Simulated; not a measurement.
## ZrS2 (P-3m1): thermal expansion from first principles

Wanted: α(T), C_P(T) and B(T) of ZrS2 in the quasi-harmonic approximation. The starting cell is a computed one from a database.

Program: an electronic-structure code. Level of theory: DFT PBEsol, scalar-relativistic, plane waves, PAW; PAW set soft_1. Results are calculated unless marked as measured.

### Step 1. The starting structure

Symmetry: P-3m1, No. 164, trigonal system. The conventional cell has a = 3.691 Å, b = 3.691 Å, c = 6.041 Å, α = 90.00°, β = 90.00°, γ = 120.00°. Nearest to Zr lie 6 S at 2.57 Å. Nearest to S lie 3 Zr at 2.57 Å. Farther neighbours and most contacts between anions are not listed.

### Step 2. Probe on a coarse mesh

A cheap single point shows whether the cell is a metal or an insulator and how far it is from rest; that sets the k-mesh and the occupations of what follows.

Contents of input.yaml:

```yaml
crystal:
  lattice:
    - [3.6913825498, 0.0, 0.0]
    - [-1.8456912749, 3.1968310632, 0.0]
    - [0.0, 0.0, 6.04107701]
  atoms:
    - { symbol: Zr, position: [0.0, 0.0, 0.0] }
    - { symbol: S, position: [0.66666667, 0.33333333, 0.76209003] }
    - { symbol: S, position: [0.33333333, 0.66666667, 0.23790997] }
kpoints:
  mp_grid: { grid: [6, 6, 4] }
hamiltonian:
  xc: pbesol
  pseudopotentials: { kind: paw, paw: { folder: soft_1 }, xc_functional: pbe }
scf:
  occupations: { method: gaussian, width: 0.1 }
  lower_state_search: "off"
output:
  forces: true
  stress: true
  eigenvalues: true
```

Launch:

```
> dft run input.yaml --threads 18 --pin off --max-ram 92160MiB --backend cuda --events-out ev --progress --plain --runs-dir out --max-vram 78GiB
```

Numbers of over 12 decimals in the logs are rounded to 6 here.

The program printed:

```text
Engine: dft, aarch64-unknown-linux-gnu
Pseudopotentials: kind: paw
Pseudopotential: Zr, paw, valence charge 12, recommended cutoff 420 eV (normal), soft_1/Zr.paw
Pseudopotential: S, paw, valence charge 6, recommended cutoff 420 eV (normal), soft_1/S.paw
Functional definition: PBEsol
  exchange = pbesol_x
  correlation = pbesol_c
device memory: the entry about to start is reckoned to put 0.9 GiB on a device that reports 144.0 GiB free (of which the cap on the GPU budget leaves the run 78.0 GiB)
GPU FFT provider: cuFFT
GPU libraries: cuBLAS 13.8.1, cuFFT 12.4.0, cuSOLVER 12.3.2
GPU matrix products: emulated (plane waves: as basis.precision tells), large ones in fixed point in workspaces of 1.00 GiB
Crystal: 3 atoms, lattice volume = 71.289 Å³
Basis set: ecut = 420 eV, 1389 PW (Γ), exchange–correlation on 50×50×90 points (8 copies of the dense FFT grid, shifted against one another)
Bands: 16, of which v1, the nominal top of the filled ones, is band 12 counted from 1 (11 counted from 0)
Symmetry: 12 space group operations
Space group: P-3m1 (ITA 164), of the structure as read, at distance tolerance 4.1e-5 Å
k-points: 24 of 144
Non-local potential: Zr, projectors of the file, l = 0: 3, l = 1: 2, l = 2: 2, l = 3: 1
Non-local potential: S, projectors of the file, l = 0: 2, l = 1: 2, l = 2: 1
PAW form: soft (Blöchl's): semilocal exchange-correlation on the pseudo side does not see the compensation charge
PAW frozen core: Zr, regenerated for the run's functional, and the local potential with it (the file was generated under x = pbe(κ = 0.804, μ = 0.219515), c = pbe(β = 0.066725))
PAW frozen core: S, regenerated for the run's functional, and the local potential with it (the file was generated under x = pbe(κ = 0.804, μ = 0.219515), c = pbe(β = 0.066725))
PAW one-centre angular grid: Zr, 590 points (default); XC on 64 Gauss nodes
PAW one-centre angular grid: S, 110 points (default); XC on 64 Gauss nodes
Initial density: superposition of atomic densities (chi_scale 0.1, normalization cell, long waves kept (reshape's long-wave potential 0.07 eV rms))
Initial wavefunctions: pseudopotential atomic-orbital guess
GPU buffer pool allocated for 28125 grid points (all kernels)
GPU transforms: local potential and band sums: pruned to the plane-wave sphere, on 25×25×45
Functional: x = pbesol(κ = 0.804, μ = 0.123457), c = pbesol(β = 0.046)
SCF iter   1: F=—  HF=-5904.300440 eV  |F-HF|=—  |Δ(HF+E_count)|=         —  Δρ=4.67e-2  dr2=5.28e0  ethr=3.10e-3  ⟨swp⟩=6.1  Hψ=2363  notcnv=0
preconditioner: auto → Resta (q_TF=auto, 2.276 Å⁻¹)  ε∞=6.8  [insulator: Δε(μ)=0.640 eV  Ē_g=7.304 eV  σ=0.100 eV  W_gap=1.00  n_scr=22 (ndim 8)  ℏωp=17.6 eV  f_vac=0.005  D(μ)=0.00/eV (n_scr^D=0)  ε∞_Penn≈6.8]
SCF iter   2: F=—  HF=-5903.388335 eV  |F-HF|=—  |Δ(HF+E_count)|=   9.12e-1  Δρ=2.15e-2  dr2=1.15e0  ethr=3.10e-3  ⟨swp⟩=3.0  Hψ=803  notcnv=0
SCF iter   3: F=—  HF=-5903.142386 eV  |F-HF|=—  |Δ(HF+E_count)|=   2.46e-1  Δρ=4.74e-3  dr2=2.51e-2  ethr=3.10e-3  ⟨swp⟩=2.6  Hψ=639  notcnv=0
SCF iter   4: F=—  HF=-5903.142490 eV  |F-HF|=—  |Δ(HF+E_count)|=   1.03e-4  Δρ=1.18e-3  dr2=2.42e-3  ethr=1.04e-4  ⟨swp⟩=2.2  Hψ=741  notcnv=0
SCF iter   5: F=—  HF=-5903.143228 eV  |F-HF|=—  |Δ(HF+E_count)|=   7.38e-4  Δρ=3.97e-4  dr2=1.85e-4  ethr=1.01e-5  ⟨swp⟩=2.0  Hψ=558  notcnv=0
SCF iter   6: F=—  HF=-5903.143517 eV  |F-HF|=—  |Δ(HF+E_count)|=   2.89e-4  Δρ=9.46e-5  dr2=8.65e-6  ethr=7.72e-7  ⟨swp⟩=2.0  Hψ=570  notcnv=0
SCF iter   7: F=—  HF=-5903.143479 eV  |F-HF|=—  |Δ(HF+E_count)|=   3.75e-5  Δρ=2.06e-5  dr2=4.65e-7  ethr=3.60e-8  ⟨swp⟩=2.0  Hψ=551  notcnv=0
SCF iter   8: F=-5903.143480 eV  HF=-5903.143480 eV  |F-HF|=2.47e-8  |Δ(HF+E_count)|=   7.51e-7  Δρ=4.49e-6  dr2=1.87e-8  ethr=4.17e-10  ⟨swp⟩=8.1  Hψ=2105  notcnv=0
SCF 1 converged in 8 iterations: F = -5903.143480 eV  dr2 = 1.87e-8
  greatest PAW one-centre occupation: 0.995 electrons in one spin orbital (limit 2), on the Zr atom at site 0 (counted from 0), in its partial waves of l = 0
SCF converged after 8 iterations
Free energy (F): -5903.143480 eV
Harris-Foulkes:  -5903.143480 eV  (|F-HF|=2.47e-8)
Internal energy: -5903.143480 eV  (E = F + TS)
E sigma→0 (E₀):  -5903.143480 eV
Fermi energy:    6.813949 eV
--- Per-component energies (eV) ---
  E_band       = -180.521372
  E_kinetic    = 525.072362
  E_local      = -1373.027439  (includes V_loc(G=0)·N_el)
  E_nonlocal   = 143.491000
  E_hartree    = 492.607176
  E_xc         = -329.537946
  E_vxc        = -347.252851  (∫ρ·V_xc dr)
  E_paw        = -4093.754948  (= ΣΔE_a)
  E_vpaw       = -114.018894  (= ΣTr[D̂ρ^β])
  E_aug_tail   = -0.000024  (compensation charges beyond the density's cutoff)
  E_ewald      = -1268.283280
  E_core_change = 0.289620  (= ΣΔE_core)
  E_smearing   = -0.000000  (= −TS)
  E_closure    = -0.000000  (closes the sum)
  Σ components = -5903.143480   (vs F -5903.143480, Δ=0.00e0)
--- Forces (eV/Å), atoms counted from 1 ---
  atom   1  Zr     0.00000000    -0.00000000     0.00000000
  atom   2  S      0.00000000     0.00000000     0.15691816
  atom   3  S      0.00000000    -0.00000000    -0.15691816
  max |Σ_I F_I| component: 8.62e-27 eV/Å
--- Stress (GPa, compression-positive) ---
       -2.989976       0.000000       0.000000
        0.000000      -2.989976       0.000000
        0.000000       0.000000      -1.372589
  P = ⅓ Tr σ = -2.4508 GPa (-24.508 kbar)
--- Band table (eV; the first three rows and the last of 24) ---
  k-point 0: bands = [... 8 lower, 3.5690, 6.2728, 6.2728, 6.3048, 7.8818, 7.8818, 8.7227, 11.3462]
  k-point 1: bands = [... 8 lower, 3.5826, 5.5551, 6.2229, 6.2229, 7.8686, 7.8686, 8.9337, 11.4890]
  k-point 2: bands = [... 8 lower, 3.5965, 4.7399, 6.1741, 6.1741, 7.8551, 7.8551, 9.0412, 11.6408]
  k-point 23: bands = [... 8 lower, 3.2776, 4.4793, 4.6020, 4.6020, 8.5852, 9.2363, 9.2363, 11.8413]
```

The job ended after 0.85 s (1 × NVIDIA GB200 with 18 threads of Arm Neoverse V2, shared host; peak memory 1.1 GiB; 1.6 s of CPU time).

The column dr2 measures how far the density is from self-consistency, as an energy; F and HF (Harris–Foulkes) agree once it is small.

This step gave:

```yaml
pressure: -2.451 GPa
gap_on_the_k_mesh: 1.000 eV
volume_per_atom: 23.76 Å³/atom
```

Force by atom:

```
atom  x (eV/Å)  y (eV/Å)  z (eV/Å)   size
 Zr1     0.000     0.000     0.000  0.000
  S2     0.000     0.000     0.157  0.157
  S3     0.000     0.000    -0.157  0.157
```

The start is under -2.5 GPa at this level and looks like an insulator or semiconductor on this mesh.

### Step 3. Finding the static equilibrium

Phonons are second derivatives about a minimum, so cell and atoms are relaxed first, inside the symmetry of the start.

input.yaml, the sections that differ from step 2:

```yaml
kpoints:
  mp_grid: { grid: [9, 9, 6] }
scf:
  occupations: { method: gaussian, width: 0.02 }
  lower_state_search: "off"
relax:
  adjacent_minimum: "off"
  f_tol: 0.005
  max_steps: 80
  cell: { stress_tol: 0.05 }
# crystal, hamiltonian, output: as in step 2
```

The program printed:

```text
[...]
Crystal: 3 atoms, lattice volume = 71.289 Å³
Basis set: ecut = 420 eV, 1389 PW (Γ), exchange–correlation on 50×50×90 points (8 copies of the dense FFT grid, shifted against one another)
Bands: 16, of which v1, the nominal top of the filled ones, is band 12 counted from 1 (11 counted from 0)
Symmetry: 12 space group operations
[...]
k-points: 62 of 486
[...]
SCF iter   1: F=—  HF=-5904.312262 eV  |F-HF|=—  |Δ(HF+E_count)|=         —  Δρ=4.68e-2  dr2=5.32e0  ethr=3.10e-3  ⟨swp⟩=6.3  Hψ=6181  notcnv=0
[...]
SCF iter   2: F=—  HF=-5903.398203 eV  |F-HF|=—  |Δ(HF+E_count)|=   9.14e-1  Δρ=2.16e-2  dr2=1.17e0  ethr=3.10e-3  ⟨swp⟩=3.0  Hψ=2098  notcnv=0
[...]
SCF iter   8: F=-5903.152375 eV  HF=-5903.152375 eV  |F-HF|=4.52e-8  |Δ(HF+E_count)|=   1.09e-6  Δρ=5.28e-6  dr2=2.60e-8  ethr=4.17e-10  ⟨swp⟩=8.2  Hψ=5479  notcnv=0
SCF 1 converged in 8 iterations: F = -5903.152375 eV  dr2 = 2.60e-8
[...]
relax step   1: F+E_penalty+E_count = -5903.15237541 eV  Δ(F+E_penalty+E_count) = +0.000e0 eV  max|allowed force component| = 1.483e-1 eV/Å  Δτ_max = 0.0000 Å  P = -2.507 GPa  Ω = 71.289 Å³  (8 SCF iters, dr2 threshold 1.00e-7 eV, accepted)
[...]
Crystal: 3 atoms, lattice volume = 66.259 Å³
Basis set: ecut = 420 eV, 1287 PW (Γ), exchange–correlation on 50×50×90 points (8 copies of the dense FFT grid, shifted against one another)
[...]
iter 1 solved again at ethr=6.91e-4 eV; its pass at ethr=3.10e-3 eV (dr2=1.66e-1 eV) is discarded
[...]
SCF iter   2: F=—  HF=-5903.164634 eV  |F-HF|=—  |Δ(HF+E_count)|=   3.22e-2  Δρ=2.85e-3  dr2=1.43e-2  ethr=6.91e-4  ⟨swp⟩=2.3  Hψ=1522  notcnv=0
[...]
SCF iter   7: F=-5903.160582 eV  HF=-5903.160582 eV  |F-HF|=4.44e-8  |Δ(HF+E_count)|=   3.52e-7  Δρ=4.65e-6  dr2=2.29e-8  ethr=1.25e-9  ⟨swp⟩=7.4  Hψ=5268  notcnv=0
SCF 2 converged in 7 iterations: F = -5903.160582 eV  dr2 = 2.29e-8
relax step   2: F+E_penalty+E_count = -5903.16058167 eV  Δ(F+E_penalty+E_count) = -8.206e-3 eV  max|allowed force component| = 1.119e-3 eV/Å  Δτ_max = 0.0550 Å  P = +1.533 GPa  Ω = 66.259 Å³  energy of the carried Pulay correction = +4.075e-4 eV  (7 SCF iters, dr2 threshold 3.00e-7 eV, accepted)
[...]
relax step   3: F+E_penalty+E_count = -5903.17577635 eV  Δ(F+E_penalty+E_count) = -1.519e-2 eV  max|allowed force component| = 7.570e-3 eV/Å  Δτ_max = 0.0226 Å  P = -0.176 GPa  Ω = 68.178 Å³  energy of the carried Pulay correction = +2.485e-4 eV  (7 SCF iters, dr2 threshold 3.00e-7 eV, accepted)
[...]
relax step   4: F+E_penalty+E_count = -5903.17635988 eV  Δ(F+E_penalty+E_count) = -5.835e-4 eV  max|allowed force component| = 1.047e-3 eV/Å  Δτ_max = 0.0085 Å  P = -0.070 GPa  Ω = 67.727 Å³  energy of the carried Pulay correction = +2.855e-4 eV  (5 SCF iters, dr2 threshold 2.32e-7 eV, accepted)
[...]
relax step   5: F+E_penalty+E_count = -5903.17673308 eV  Δ(F+E_penalty+E_count) = -3.732e-4 eV  max|allowed force component| = 1.561e-3 eV/Å  Δτ_max = 0.0155 Å  P = +0.035 GPa  Ω = 66.977 Å³  energy of the carried Pulay correction = +3.475e-4 eV  (6 SCF iters, dr2 threshold 7.46e-8 eV, accepted)
[...]
relax step   6: F+E_penalty+E_count = -5903.17674028 eV  Δ(F+E_penalty+E_count) = -7.202e-6 eV  max|allowed force component| = 1.117e-4 eV/Å  Δτ_max = 0.0022 Å  P = +0.003 GPa  Ω = 67.095 Å³  energy of the carried Pulay correction = +3.377e-4 eV  (5 SCF iters, dr2 threshold 6.67e-9 eV, accepted)
[...]
SCF iter   2: F=—  HF=-5903.176415 eV  |F-HF|=—  |Δ(HF+E_count)|=   5.22e-5  Δρ=2.30e-5  dr2=4.88e-8  ethr=8.45e-10  ⟨swp⟩=3.0  Hψ=2001  notcnv=0
[...]
SCF iter   6: F=-5903.176416 eV  HF=-5903.176416 eV  |F-HF|=9.09e-12  |Δ(HF+E_count)|=  4.18e-11  Δρ=1.33e-7  dr2=1.52e-11  ethr=1.00e-12  ⟨swp⟩=5.9  Hψ=5570  notcnv=0
SCF 7 converged in 6 iterations: F = -5903.176416 eV  dr2 = 1.52e-11
[...]
relax step   7: F+E_penalty+E_count = -5903.17641562 eV  Δ(F+E_penalty+E_count) = +3.247e-4 eV  max|allowed force component| = 5.523e-5 eV/Å  Δτ_max = 0.0000 Å  P = +0.003 GPa  Ω = 67.095 Å³  stress off target by 5.93e-3 GPa  SCF on the basis re-selected at this cell (its energy is not comparable with the rows above)  (6 SCF iters)
basis re-selected at this cell: Δ(F+E_penalty+E_count) = +3.247e-4 eV, ΔP = -0.000 GPa vs the last step (what re-selecting the basis moved, of the pressure what is left beyond the Pulay correction that the steps carried, after the strain that the cell walked since its last selection, with what the two solves' SCF thresholds leave and, on support functions, any second-order correction that the steps lacked; it is no measure of the basis error at this ecutwfc). The dense FFT grid was sized anew with the basis: this SCF ran on 25×25×40 points, the steps before it on 25×25×45, so part of this shift can come from that change (see relax.cell in the input reference). [rest of the remark cut]
SCF converged after 6 iterations
Free energy (F): -5903.176416 eV
[...]
Internal energy: -5903.176416 eV  (E = F + TS)
E sigma→0 (E₀):  -5903.176416 eV
Fermi energy:    7.587611 eV
[...]
--- Forces (eV/Å), atoms counted from 1 ---
  atom   1  Zr     0.00000000     0.00000000     0.00000000
  atom   2  S      0.00000000    -0.00000000     0.00005523
  atom   3  S      0.00000000     0.00000000    -0.00005523
  max |Σ_I F_I| component: 1.85e-17 eV/Å
--- Stress (GPa, compression-positive) ---
        0.001207       0.000000       0.000000
        0.000000       0.001207       0.000000
        0.000000       0.000000       0.005927
  P = ⅓ Tr σ = 0.0028 GPa (0.028 kbar)
--- Band table (eV; the first three rows and the last of 62) ---
  k-point 0: bands = [... 8 lower, 4.3475, 7.1084, 7.1084, 7.1639, 8.7038, 8.7038, 9.4246, 12.1124]
  k-point 1: bands = [... 8 lower, 4.3573, 6.7013, 7.0719, 7.0719, 8.6946, 8.6946, 9.6009, 12.2086]
  k-point 2: bands = [... 8 lower, 4.3774, 5.8130, 7.0004, 7.0004, 8.6757, 8.6757, 9.7974, 12.4112]
  k-point 61: bands = [... 8 lower, 4.0176, 5.0841, 5.3014, 5.3014, 9.5136, 10.0163, 10.0163, 12.8638]
--- Relaxed structure (6 steps of the walk, 6 accepted, 1 SCFs on fresh bases) ---
  F+E_penalty+E_count = -5903.17641562 eV   max|allowed force component| = 5.523e-5 eV/Å   (the final SCF, on the basis selected at the relaxed cell)
  cell:  # Å, volume = 67.0951 Å³
    - [3.628196, 0.0, 0]
    - [-1.814098, 3.142110, 0]
    - [0, 0, 5.885441]
  atoms:
    - { symbol: Zr, position: [0, 0, 0.0] }
    - { symbol: S, position: [0.666667, 0.333333, 0.753146] }
    - { symbol: S, position: [0.333333, 0.666667, 0.246854] }
```

It took 4.5 s on 1 × NVIDIA GB200 with 18 threads; peak memory 1.1 GiB; 12 s of CPU time.

Step by step:

```
step  energy less that of the first step (eV)  largest force component (eV/Å)  pressure (GPa)  volume (Å³)
   1                                   0.0000                          0.1483           -2.51        71.29
   2                                  -0.0082                          0.0011            1.53        66.26
   3                                  -0.0234                          0.0076           -0.18        68.18
   4                                  -0.0240                          0.0010           -0.07        67.73
   5                                  -0.0244                          0.0016            0.03        66.98
   6                                  -0.0244                          0.0001            0.00        67.10
  7*                                  -0.0240                          0.0001            0.00        67.10
```

Relaxation steps marked * repeat the geometry before them on a plane-wave basis chosen anew for their cell, so energy and pressure can jump there.

The run keeps the 12 symmetry operations that it works with, so distortions that break them were not tested.

```
conventional cell, symmetrised  before  after  change
                         a (Å)   3.691  3.628  -1.7 %
                         b (Å)   3.691  3.628  -1.7 %
                         c (Å)   6.041  5.885  -2.6 %
              volume (Å³/atom)   23.76  22.37  -5.9 %
```

The atoms that moved most (Å, as changes of fractional coordinates times the final cell):

| atom | dx | dy | dz | length |
| --- | --- | --- | --- | --- |
| S2 | 0.000 | 0.000 | -0.053 | 0.053 |
| S3 | 0.000 | 0.000 | 0.053 | 0.053 |

Final coordinates:

```cif
data_structure
_symmetry_space_group_name_H-M 'P 1'
_symmetry_Int_Tables_number 1
_cell_length_a 3.6282
_cell_length_b 3.6282
_cell_length_c 5.8854
_cell_angle_alpha 90.000
_cell_angle_beta 90.000
_cell_angle_gamma 120.000
_cell_volume 67.10
loop_
_atom_site_label
_atom_site_type_symbol
_atom_site_fract_x
_atom_site_fract_y
_atom_site_fract_z
_atom_site_occupancy
Zr1 Zr 0.00000 0.00000 0.00000 1
S2 S 0.66667 0.33333 0.75315 1
S3 S 0.33333 0.66667 0.24685 1
```

Numbers from this step:

| Item | Value |
| --- | --- |
| pressure | 0.002780 GPa |
| gap on the k-mesh | 0.8071 eV |
| volume per atom | 22.37 Å³/atom |

The relaxation ends with a largest force component of 5.5e-5 eV/Å and a pressure of 0.00 GPa.

### Step 4. Relaxing to small residual forces and stress

The relaxation is repeated with tighter thresholds on force and stress, since phonons are sensitive to what is left; a change of mesh or smearing in the input moves the cell too.

input.yaml, the sections that differ from step 3:

```yaml
crystal:
  lattice:
    - [3.6281955988, 0.0, 0.0]
    - [-1.8140977994, 3.1421095585, 0.0]
    - [0.0, 0.0, 5.8854407905]
  atoms:
    - { symbol: Zr, position: [0.0, 0.0, 0.0] }
    - { symbol: S, position: [0.6666666667, 0.3333333333, 0.7531456737] }
    - { symbol: S, position: [0.3333333333, 0.6666666667, 0.2468543263] }
scf:
  occupations: { method: fixed }
  lower_state_search: "off"
relax:
  adjacent_minimum: "off"
  f_tol: 0.001
  max_steps: 60
  cell: { stress_tol: 0.01 }
# kpoints, hamiltonian, output: as in step 3
```

The program printed:

```text
[...]
GPU FFT provider: cuFFT
GPU libraries: cuBLAS 13.8.1, cuFFT 12.4.0, cuSOLVER 12.3.2
[...]
Crystal: 3 atoms, lattice volume = 67.095 Å³
Basis set: ecut = 420 eV, 1315 PW (Γ), exchange–correlation on 50×50×80 points (8 copies of the dense FFT grid, shifted against one another)
[...]
--- Relaxed structure (1 steps of the walk, 1 accepted, 1 SCFs on fresh bases) ---
[...]
cell:  # Å, volume = 67.0951 Å³
    - [3.628196, 0.0, 0.0]
    - [-1.814098, 3.142110, 0.0]
    - [0.0, 0.0, 5.8854407905]
  atoms:
    - { symbol: Zr, position: [0.0, 0.0, 0.0] }
    - { symbol: S, position: [0.666667, 0.333333, 0.753146] }
    - { symbol: S, position: [0.333333, 0.666667, 0.246854] }
[key lines of the parts left out:]
SCF converged after 10 iterations
Free energy (F): -5903.176416 eV
Fermi energy:    7.184085 eV
P = ⅓ Tr σ = 0.0028 GPa (0.028 kbar)
```

The job ended after 1.8 s (1 × NVIDIA GB200 with 18 threads; peak memory 1.1 GiB; 4 s of CPU time).

Little changed from the start: no atom moved by 0.005 Å and no cell edge by 0.1 %.

Numbers from this step:

- pressure: 0.002787 GPa

The residual pressure is 0.0028 GPa, small enough for phonons.

(Continued in part 2 of 2.)

[Logs are printed without paths, hosts, clocks, repeated set-up lines and the standing remarks that a program may print on its own settings, such as how far it seeks lower states.]

[Hosts, paths, dates, database ids (printed as entryN), source tags and the programs' standing remarks are cut or masked in the printed files.]

[A step with changed settings may run another functional than the one named; its input shows which.]
